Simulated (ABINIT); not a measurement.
# Beyond one shot: WS2 (Tungstenite), part 2 of 3

Wanted: G0W0 and self-consistent gaps of WS2 (Tungstenite), with the cost of the cycles.

ABINIT 10.8.3; LDA and many-body steps on it, plane waves. Known limits of the many-body steps: not at the basis limit; no spin-orbit coupling.

So far. Step 4 (G0W0): The gap on the mesh goes from 1.30 eV to 1.83 eV, a correction of +0.54 eV. Step 5 (QSGW, cycle 1): Against G0W0 in ABINIT (4×4×4 mesh, 43 bands, screening to 87.1 eV, Godby-Needs plasmon pole), the gap moves by +0.131 eV.

### Step 6. Screening, 4×4×4 mesh, 43 bands, screening to 87.1 eV

This step: RPA screening on LDA, plane waves, norm-conserving pseudopotentials.

run.abi reads:

```
acell 3*1.0 Angstrom
rprim 
  1.579000000014 0.911636075086 6.163333333296
  -1.579000000014 0.911636075086 6.163333333296
  0.000000000000 -1.823272150090 6.163333333308
ntypat 2
znucl 74 16
natom 3
typat 1 2 2
xred 
  0.000000000000 0.000000000000 0.000000000000
  0.249700000000 0.249700000000 0.249700000000
  0.419000000000 0.419000000000 0.419000000000
pp_dirpath "pseudos"
pseudos "W.upf, S.upf"
ecut 29
ngkpt 4 4 4
nshiftk 1
shiftk 0 0 0
kptopt 1
chksymbreak 0
istwfk *1
occopt 1
irdwfk 1
optdriver 3
nband 43
ecuteps 3.2
inclvkb 2
awtr 1
symchi 1
gwcalctyp 28
mbpt_sciss 1.060 eV
nqptdm 1
qptdm 
  0 0 0
indata_prefix "in"
outdata_prefix "out"
tmpdata_prefix "tmp"
```

Command:

```
OMP_NUM_THREADS=1 mpirun -n 4 abinit run.abi > log
```

The program printed:

```text
.Version 10.8.3 of ABINIT. v10.8.2 released Aug 2026.

 Symmetries : space group R3 m (#160); Bravais hR (rhombohedral)
[... echo of the input left out ...]
== DATASET  1 ==================================================================
-   mpi_nproc: 4, omp_nthreads: 1 (-1 if OMP is not activated)

--- !DatasetInfo
iteration_state: {dtset: 1, }
dimensions: {natom: 3, nkpt: 13, mband: 43, nsppol: 1, nspinor: 1, nspden: 1, mpw: 2699, }
cutoff_energies: {ecut:  29.0, pawecutdg:  -1.0, }
electrons: {nelect:   2.60000000E+01, charge:   0.00000000E+00, occopt:   1.00000000E+00, tsmear:   1.00000000E-02, }

 SCREENING: Calculation of the susceptibility and dielectric matrices

 Based on a program developped by R.W. Godby, V. Olevano, G. Onida, and L. Reining.
 Incorporated in ABINIT by V. Olevano, G.-M. Rignanese, and M. Torrent.
.Using double precision arithmetic ; gwpc =  8

[... cell and pseudopotentials left out ...]
--------------------------------------------------------------------------------

 ==== K-mesh for the wavefunctions ====
 Number of points in the irreducible wedge :    13
[... list of points left out ...]
 Together with  6 symmetry operations and time-reversal symmetry
 yields    64 points in the full Brillouin Zone.

 ==== Q-mesh for the screening function ====
 Number of points in the irreducible wedge :    13
[... list of points left out ...]
 Together with  6 symmetry operations and time-reversal symmetry
 yields    64 points in the full Brillouin Zone.

 setmesh: FFT mesh size selected  =    40x   40x   40
          total number of points  =        64000

 vcoul_init : cutoff-mode = AUXILIARY_FUNCTION
 q-points for optical limit:   1
     1)      0.000010    0.000020    0.000030

 Dielectric matrix will be calculated only for some
 selected q points provided by the user through the input variables
 nqptdm and qptdm

- screening: taking advantage of time-reversal symmetry
- Maximum band index for partially occupied states nbvw = 13
- Remaining bands to be divided among processors   nbcw = 30
- Number of bands treated by each node ~7

 rdqps: reading QP wavefunctions of the previous step
        looking for file in_QPS
 file not found, 1st iteration initialized with KS eigenelements

 screening : performing a first self-consistency
 update of the energies in W by a scissor operator
 applying a scissor operator of [eV] :   1.060

 Number of electrons calculated from density =   26.0000; Expected =   26.0000
 average of density, n =  0.072378
 r_s =    1.4886
 omega_plasma =   25.9513 [eV]

 calculating chi0 at frequencies [eV] :
  1    0.000000E+00    0.000000E+00
  2    0.000000E+00    2.595128E+01

--------------------------------------------------------------------------------
  q-point number  1        q = ( 0.000000, 0.000000, 0.000000) [r.l.u.]
--------------------------------------------------------------------------------
[... chi0 elements left out ...]
 For q-point:  0.000010 0.000020 0.000030
  dielectric constant =   8.8111
  dielectric constant without local fields =   9.9317

  Average fulfillment of the sum rule on Im[epsilon] for q-point    1 :     59.89  [%]
[... wings left out ...]
== END DATASET(S) ==============================================================
================================================================================

 -outvars: echo values of variables after computation  --------
           etotal      0.0000000000E+00
            nband          43
             nkpt          13
          spgroup         160
 [... the other variables as echoed above ...]

 Calculation completed.
```

The job ended after 6.2 s (4 MPI ranks of Arm Neoverse V1, shared host; peak memory 1.5 GiB).

Numbers from this step:

```
ε∞ with local fields, on this mesh, along the program's q direction : 8.811
the same without local fields                                       : 9.932
plasma frequency                                                    : 25.95 eV
plane waves in the screening matrix                                 : 99
```

This screening uses the functional's bands under a rigid shift, the mean opening of the cycle before.

### Step 7. Screening, 4×4×4 mesh, 43 bands, screening to 87.1 eV

This step: RPA screening on LDA from quasiparticle energies and orbitals, plane waves, norm-conserving pseudopotentials.

Changes to run.abi since step 6:

```diff
@@ -30,7 +30,18 @@
 symchi 1
+irdqps 1
 gwcalctyp 28
-mbpt_sciss 1.060 eV
-nqptdm 1
+nqptdm 12
 qptdm 
-  0 0 0
+  0.2500000000 0.0000000000 0.0000000000
+  0.5000000000 0.0000000000 0.0000000000
+  0.2500000000 0.2500000000 0.0000000000
+  0.5000000000 0.2500000000 0.0000000000
+  -0.2500000000 0.2500000000 0.0000000000
+  0.5000000000 0.5000000000 0.0000000000
+  0.2500000000 0.2500000000 0.2500000000
+  0.5000000000 0.2500000000 0.2500000000
+  -0.2500000000 0.2500000000 0.2500000000
+  0.5000000000 0.5000000000 0.2500000000
+  -0.2500000000 0.5000000000 0.2500000000
+  0.5000000000 0.5000000000 0.5000000000
 indata_prefix "in"
```

mrgscr.stdin reads:

```
2
merged
q0_SCR
out_SCR
1
```

Command:

```
OMP_NUM_THREADS=1 mpirun -n 4 abinit run.abi > log; mrgscr < mrgscr.stdin
```

The program printed:

```text
.Version 10.8.3 of ABINIT. v10.8.2 released Aug 2026.

 Symmetries : space group R3 m (#160); Bravais hR (rhombohedral)
[... echo of the input left out ...]
== DATASET  1 ==================================================================
-   mpi_nproc: 4, omp_nthreads: 1 (-1 if OMP is not activated)

--- !DatasetInfo
iteration_state: {dtset: 1, }
dimensions: {natom: 3, nkpt: 13, mband: 43, nsppol: 1, nspinor: 1, nspden: 1, mpw: 2699, }
cutoff_energies: {ecut:  29.0, pawecutdg:  -1.0, }
[...]
q-point number  1        q = ( 0.250000, 0.000000, 0.000000) [r.l.u.]
--------------------------------------------------------------------------------
[... chi0 elements left out ...]
  Average fulfillment of the sum rule on Im[epsilon] for q-point    2 :     73.19  [%]

--------------------------------------------------------------------------------
  q-point number  2        q = ( 0.500000, 0.000000, 0.000000) [r.l.u.]
--------------------------------------------------------------------------------
[... chi0 elements left out ...]
  Average fulfillment of the sum rule on Im[epsilon] for q-point    3 :     61.20  [%]

 [... 10 further q-points ...]
```

Wall time 46 s (4 MPI ranks); peak memory 1.4 GiB; 3.1 min of CPU time.

Numbers from this step:

| Item | Value |
| --- | --- |
| plasma frequency | 25.95 eV |
| plane waves in the screening matrix | 99 |

This screening reads the quasiparticle levels of the cycle before.

### Step 8. QSGW, cycle 2

The corrected levels of the last cycle go back in.

This step: QSGW on LDA, plane waves, norm-conserving pseudopotentials.

Changes to run.abi since step 7:

```diff
@@ -24,12 +24,10 @@
 irdwfk 1
-optdriver 3
+optdriver 4
 nband 43
-ecuteps 3.2
-inclvkb 2
-awtr 1
-symchi 1
-irdqps 1
 gwcalctyp 28
-nqptdm 12
-qptdm 
+ecutsigx 29
+symsigma 0
+nkptgw 13
+kptgw 
+  0.0000000000 0.0000000000 0.0000000000
   0.2500000000 0.0000000000 0.0000000000
@@ -46,2 +44,21 @@
   0.5000000000 0.5000000000 0.5000000000
+bdgw 
+  7 19
+  7 19
+  7 19
+  7 19
+  7 19
+  7 19
+  7 19
+  7 19
+  7 19
+  7 19
+  7 19
+  7 19
+  7 19
+ecuteps 3.2
+irdscr 1
+ppmodel 1
+irdqps 1
+rhoqpmix 0.3
 indata_prefix "in"
```

Command:

```
OMP_NUM_THREADS=1 mpirun -n 4 abinit run.abi > log
```

The program printed:

```text
.Version 10.8.3 of ABINIT. v10.8.2 released Aug 2026.

 Symmetries : space group R3 m (#160); Bravais hR (rhombohedral)
[... echo of the input left out ...]
== DATASET  1 ==================================================================
-   mpi_nproc: 4, omp_nthreads: 1 (-1 if OMP is not activated)

--- !DatasetInfo
iteration_state: {dtset: 1, }
dimensions: {natom: 3, nkpt: 13, mband: 43, nsppol: 1, nspinor: 1, nspden: 1, mpw: 2699, }
cutoff_energies: {ecut:  29.0, pawecutdg:  -1.0, }
[...]
.  kptgw no:  3; Maximum DeltaE = (  -0.279  -0.001) for band index:  9
[...]
.  kptgw no: 12; Maximum DeltaE = (  -0.208   0.001) for band index: 10
.  kptgw no: 13; Maximum DeltaE = (  -0.377  -0.001) for band index:  4

== END DATASET(S) ==============================================================
================================================================================

 -outvars: echo values of variables after computation  --------
           etotal      0.0000000000E+00
            nband          43
             nkpt          13
          spgroup         160
 [... the other variables as echoed above ...]

 Calculation completed.
```

It took 7.3 min on 4 MPI ranks; peak memory 3.3 GiB.

Numbers from this step:

```yaml
quasiparticle_gap_on_the_mesh: 2.016 eV
gap_of_the_density_functional_on_the_mesh: 1.296 eV
k_of_the_valence_top: 0.5, 0.5, 0.5
k_of_the_conduction_bottom: 0.25, 0, 0
least_direct_quasiparticle_gap_on_the_computed_points: 3.047 eV
```

Against the cycle before, the gap moves by +0.052 eV.

### Step 9. Screening, 4×4×4 mesh, 43 bands, screening to 87.1 eV

This step: RPA screening on LDA, plane waves, norm-conserving pseudopotentials.

run.abi reads:

```
acell 3*1.0 Angstrom
rprim 
  1.579000000014 0.911636075086 6.163333333296
  -1.579000000014 0.911636075086 6.163333333296
  0.000000000000 -1.823272150090 6.163333333308
ntypat 2
znucl 74 16
natom 3
typat 1 2 2
xred 
  0.000000000000 0.000000000000 0.000000000000
  0.249700000000 0.249700000000 0.249700000000
  0.419000000000 0.419000000000 0.419000000000
pp_dirpath "pseudos"
pseudos "W.upf, S.upf"
ecut 29
ngkpt 4 4 4
nshiftk 1
shiftk 0 0 0
kptopt 1
chksymbreak 0
istwfk *1
occopt 1
irdwfk 1
optdriver 3
nband 43
ecuteps 3.2
inclvkb 2
awtr 1
symchi 1
gwcalctyp 28
mbpt_sciss 1.070 eV
nqptdm 1
qptdm 
  0 0 0
indata_prefix "in"
outdata_prefix "out"
tmpdata_prefix "tmp"
```

The program printed:

```text
.Version 10.8.3 of ABINIT. v10.8.2 released Aug 2026.

 Symmetries : space group R3 m (#160); Bravais hR (rhombohedral)
[... echo of the input left out ...]
== DATASET  1 ==================================================================
-   mpi_nproc: 4, omp_nthreads: 1 (-1 if OMP is not activated)

--- !DatasetInfo
iteration_state: {dtset: 1, }
dimensions: {natom: 3, nkpt: 13, mband: 43, nsppol: 1, nspinor: 1, nspden: 1, mpw: 2699, }
cutoff_energies: {ecut:  29.0, pawecutdg:  -1.0, }
[...]
[... chi0 elements left out ...]
 For q-point:  0.000010 0.000020 0.000030
  dielectric constant =   8.7983
  dielectric constant without local fields =   9.9165

  Average fulfillment of the sum rule on Im[epsilon] for q-point    1 :     59.92  [%]
[... wings left out ...]
== END DATASET(S) ==============================================================
================================================================================

 -outvars: echo values of variables after computation  --------
           etotal      0.0000000000E+00
            nband          43
             nkpt          13
          spgroup         160
 [... the other variables as echoed above ...]

 Calculation completed.
```

Run time: 6.2 s. Hardware: 4 MPI ranks; peak memory 1.5 GiB.

Numbers from this step:

```
ε∞ with local fields, on this mesh, along the program's q direction : 8.798
the same without local fields                                       : 9.916
plasma frequency                                                    : 25.95 eV
plane waves in the screening matrix                                 : 99
```

This screening uses the functional's bands under a rigid shift, the mean opening of the cycle before.

### Step 10. Screening, 4×4×4 mesh, 43 bands, screening to 87.1 eV

This step: RPA screening on LDA from quasiparticle energies and orbitals, plane waves, norm-conserving pseudopotentials.

Changes to run.abi since step 9:

```diff
@@ -30,7 +30,18 @@
 symchi 1
+irdqps 1
 gwcalctyp 28
-mbpt_sciss 1.070 eV
-nqptdm 1
+nqptdm 12
 qptdm 
-  0 0 0
+  0.2500000000 0.0000000000 0.0000000000
+  0.5000000000 0.0000000000 0.0000000000
+  0.2500000000 0.2500000000 0.0000000000
+  0.5000000000 0.2500000000 0.0000000000
+  -0.2500000000 0.2500000000 0.0000000000
+  0.5000000000 0.5000000000 0.0000000000
+  0.2500000000 0.2500000000 0.2500000000
+  0.5000000000 0.2500000000 0.2500000000
+  -0.2500000000 0.2500000000 0.2500000000
+  0.5000000000 0.5000000000 0.2500000000
+  -0.2500000000 0.5000000000 0.2500000000
+  0.5000000000 0.5000000000 0.5000000000
 indata_prefix "in"
```

mrgscr.stdin is that of step 7.

Command:

```
OMP_NUM_THREADS=1 mpirun -n 4 abinit run.abi > log; mrgscr < mrgscr.stdin
```

The program printed:

```text
.Version 10.8.3 of ABINIT. v10.8.2 released Aug 2026.

 Symmetries : space group R3 m (#160); Bravais hR (rhombohedral)
[... echo of the input left out ...]
== DATASET  1 ==================================================================
-   mpi_nproc: 4, omp_nthreads: 1 (-1 if OMP is not activated)

--- !DatasetInfo
iteration_state: {dtset: 1, }
dimensions: {natom: 3, nkpt: 13, mband: 43, nsppol: 1, nspinor: 1, nspden: 1, mpw: 2699, }
cutoff_energies: {ecut:  29.0, pawecutdg:  -1.0, }
[...]
q-point number  1        q = ( 0.250000, 0.000000, 0.000000) [r.l.u.]
--------------------------------------------------------------------------------
[... chi0 elements left out ...]
  Average fulfillment of the sum rule on Im[epsilon] for q-point    2 :     73.48  [%]

--------------------------------------------------------------------------------
  q-point number  2        q = ( 0.500000, 0.000000, 0.000000) [r.l.u.]
--------------------------------------------------------------------------------
[... chi0 elements left out ...]
  Average fulfillment of the sum rule on Im[epsilon] for q-point    3 :     61.35  [%]

 [... 10 further q-points ...]
```

Run time: 50 s. Hardware: 4 MPI ranks; peak memory 1.4 GiB.

Numbers from this step:

```
plasma frequency                    : 25.95 eV
plane waves in the screening matrix : 99
```

This screening reads the quasiparticle levels of the cycle before.

### Step 11. QSGW, cycle 3

This step: QSGW on LDA, plane waves, norm-conserving pseudopotentials.

Changes to run.abi since step 10:

```diff
@@ -24,12 +24,10 @@
 irdwfk 1
-optdriver 3
+optdriver 4
 nband 43
-ecuteps 3.2
-inclvkb 2
-awtr 1
-symchi 1
-irdqps 1
 gwcalctyp 28
-nqptdm 12
-qptdm 
+ecutsigx 29
+symsigma 0
+nkptgw 13
+kptgw 
+  0.0000000000 0.0000000000 0.0000000000
   0.2500000000 0.0000000000 0.0000000000
@@ -46,2 +44,21 @@
   0.5000000000 0.5000000000 0.5000000000
+bdgw 
+  7 19
+  7 19
+  7 19
+  7 19
+  7 19
+  7 19
+  7 19
+  7 19
+  7 19
+  7 19
+  7 19
+  7 19
+  7 19
+ecuteps 3.2
+irdscr 1
+ppmodel 1
+irdqps 1
+rhoqpmix 0.3
 indata_prefix "in"
```

Command:

```
OMP_NUM_THREADS=1 mpirun -n 4 abinit run.abi > log
```

The program printed:

```text
.Version 10.8.3 of ABINIT. v10.8.2 released Aug 2026.

 Symmetries : space group R3 m (#160); Bravais hR (rhombohedral)
[... echo of the input left out ...]
== DATASET  1 ==================================================================
-   mpi_nproc: 4, omp_nthreads: 1 (-1 if OMP is not activated)

--- !DatasetInfo
iteration_state: {dtset: 1, }
dimensions: {natom: 3, nkpt: 13, mband: 43, nsppol: 1, nspinor: 1, nspden: 1, mpw: 2699, }
cutoff_energies: {ecut:  29.0, pawecutdg:  -1.0, }
[...]
.  kptgw no:  3; Maximum DeltaE = (   0.083  -0.001) for band index:  8
[...]
.  kptgw no: 12; Maximum DeltaE = (   0.054  -0.001) for band index: 10
.  kptgw no: 13; Maximum DeltaE = (  -0.096  -0.000) for band index:  2

== END DATASET(S) ==============================================================
================================================================================

 -outvars: echo values of variables after computation  --------
           etotal      0.0000000000E+00
            nband          43
             nkpt          13
          spgroup         160
 [... the other variables as echoed above ...]

 Calculation completed.
```

Elapsed: 7.4 min, on 4 MPI ranks; peak memory 3.2 GiB.

This step gave:

```yaml
quasiparticle_gap_on_the_mesh: 2.040 eV
gap_of_the_density_functional_on_the_mesh: 1.296 eV
k_of_the_valence_top: 0.5, 0.5, 0.5
k_of_the_conduction_bottom: 0.25, 0, 0
least_direct_quasiparticle_gap_on_the_computed_points: 3.140 eV
```

Against the cycle before, the gap moves by +0.024 eV.

### Step 12. Screening, 4×4×4 mesh, 43 bands, screening to 87.1 eV

This step: RPA screening on LDA, plane waves, norm-conserving pseudopotentials.

run.abi reads:

```
acell 3*1.0 Angstrom
rprim 
  1.579000000014 0.911636075086 6.163333333296
  -1.579000000014 0.911636075086 6.163333333296
  0.000000000000 -1.823272150090 6.163333333308
ntypat 2
znucl 74 16
natom 3
typat 1 2 2
xred 
  0.000000000000 0.000000000000 0.000000000000
  0.249700000000 0.249700000000 0.249700000000
  0.419000000000 0.419000000000 0.419000000000
pp_dirpath "pseudos"
pseudos "W.upf, S.upf"
ecut 29
ngkpt 4 4 4
nshiftk 1
shiftk 0 0 0
kptopt 1
chksymbreak 0
istwfk *1
occopt 1
irdwfk 1
optdriver 3
nband 43
ecuteps 3.2
inclvkb 2
awtr 1
symchi 1
gwcalctyp 28
mbpt_sciss 1.071 eV
nqptdm 1
qptdm 
  0 0 0
indata_prefix "in"
outdata_prefix "out"
tmpdata_prefix "tmp"
```

The program printed:

```text
.Version 10.8.3 of ABINIT. v10.8.2 released Aug 2026.

 Symmetries : space group R3 m (#160); Bravais hR (rhombohedral)
[... echo of the input left out ...]
== DATASET  1 ==================================================================
-   mpi_nproc: 4, omp_nthreads: 1 (-1 if OMP is not activated)

--- !DatasetInfo
iteration_state: {dtset: 1, }
dimensions: {natom: 3, nkpt: 13, mband: 43, nsppol: 1, nspinor: 1, nspden: 1, mpw: 2699, }
cutoff_energies: {ecut:  29.0, pawecutdg:  -1.0, }
[...]
[... chi0 elements left out ...]
 For q-point:  0.000010 0.000020 0.000030
  dielectric constant =   8.7971
  dielectric constant without local fields =   9.9150

  Average fulfillment of the sum rule on Im[epsilon] for q-point    1 :     59.92  [%]
[... wings left out ...]
== END DATASET(S) ==============================================================
================================================================================

 -outvars: echo values of variables after computation  --------
           etotal      0.0000000000E+00
            nband          43
             nkpt          13
          spgroup         160
 [... the other variables as echoed above ...]

 Calculation completed.
```

The job ended after 6.2 s (4 MPI ranks; peak memory 1.5 GiB).

Numbers from this step:

```yaml
eps_infinity_with_local_fields_on_this_mesh_along_the_program_s_q_direction: 8.797
the_same_without_local_fields: 9.915
plasma_frequency: 25.95 eV
plane_waves_in_the_screening_matrix: 99
```

This screening uses the functional's bands under a rigid shift, the mean opening of the cycle before.

[end of part 2 of 3]

[Paths, hosts, dates, memory and timing lines, banners, echoed tables and standing remarks are left out of the program output.]

[Logs are printed without paths, hosts, clocks, repeated set-up lines and the standing remarks that a program may print on its own settings, such as how far it seeks lower states.]

[Runs of the session that timed out or met a known fault of the program may be left out.]

[Hosts, paths, dates, database ids (printed as entryN), source tags and the programs' standing remarks are cut or masked in the printed files.]

[G0W0 gaps are taken among the corrected bands and points alone; a level outside them can change the order at an edge.]

[Where the unnamed code stands beside ABINIT at settings called matched, ABINIT's density can come from a denser mesh and the files from another edition; pairs whose starting gaps differed by over 0.03 eV were left out, so agreement reads better than it is.]
